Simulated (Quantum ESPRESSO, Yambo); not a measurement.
A series of runs on ZnSe (Stilleite).

The structure is cubic, space group F-43m (No. 216). The conventional cell has a = 5.668 Å, b = 5.668 Å, c = 5.668 Å, α = 90.00°, β = 90.00°, γ = 90.00°. Zn has 4 Se at 2.45 Å nearest. Se has 4 Zn at 2.45 Å nearest. Farther neighbours and most contacts between anions are not listed.

```xyz
2
Lattice="0.0000 2.8338 2.8338 2.8338 0.0000 2.8338 2.8338 2.8338 0.0000" Properties=species:S:1:pos:R:3 pbc="T T T"
Zn    0.0000    0.0000    0.0000
Se    1.4169    1.4169    1.4169
```

The cell and positions come from the Crystallography Open Database and are kept as given unless a step says otherwise.

Binding of the lowest exciton below the direct gap on several meshes. The term is the screened Coulomb energy of one cell of the mesh. Program: Yambo 5.3.0.

```
     run  mesh cell's Coulomb term (eV)  binding (eV)
12×12×12                         0.1398         0.123
10×10×10                         0.1649         0.145
   4×4×4                         0.2166         0.185
   6×6×6                         0.2273         0.197
```

**Question.** Fit the values against the mesh cell's Coulomb term by a straight line and predict the withheld run, 8×8×8 (mesh cell's Coulomb term = 0.1966). How good is the prediction?

Least squares: the means are x = 0.1871 and y = 0.162 eV; Σ(x − x̄)(y − ȳ) = 0.004324 and Σ(x − x̄)² = 0.00522, so the slope is 0.8283.

binding: 0.007 +0.8283 x eV, with an r.m.s. residual of 0.001 eV. It predicts 0.170 eV; the run gave 0.172 eV, a miss of +0.002 eV, 3 % of the range of the series. The prediction is good.

The binding follows the mesh's own term while the mesh is too coarse to resolve the exciton, and levels off only beyond that, so no converged binding can be read from this line.

Limits: not at the basis limit; no spin-orbit coupling; coarse k mesh.

Wall times in the study that this comes from, which may hold more runs than are used here (PBE, ZnSe, 2 atoms, cutoff 104 Ry), all on 8 MPI ranks of Arm Neoverse V1, shared host:

| program | run | k-mesh | bands | wall time |
| --- | --- | --- | --- | --- |
| Quantum ESPRESSO's pw.x | SCF | 6×6×6 | – | 7.4 s |
| Quantum ESPRESSO's pw.x | states at fixed density | 6×6×6 | 32 | 2.5 s |
| Quantum ESPRESSO's pw.x | states at fixed density | 8×8×8 | 32 | 4.1 s |
| Quantum ESPRESSO's pw.x | states at fixed density | 10×10×10 | 32 | 5.8 s |
| Quantum ESPRESSO's pw.x | states at fixed density | 12×12×12 | 32 | 8.2 s |

Each time is that of one step. Some steps read the files of earlier runs, which need not all be listed here.

[Paths, hosts, dates, memory and timing lines, banners, echoed tables and standing remarks are left out of the program output.]

[Logs are printed without paths, hosts, clocks, repeated set-up lines and the standing remarks that a program may print on its own settings, such as how far it seeks lower states.]

[Runs of the session that timed out or met a known fault of the program may be left out.]

[Hosts, paths, dates, database ids (printed as entryN), source tags and the programs' standing remarks are cut or masked in the printed files.]

[This study's Quantum ESPRESSO runs used version 7.5.]
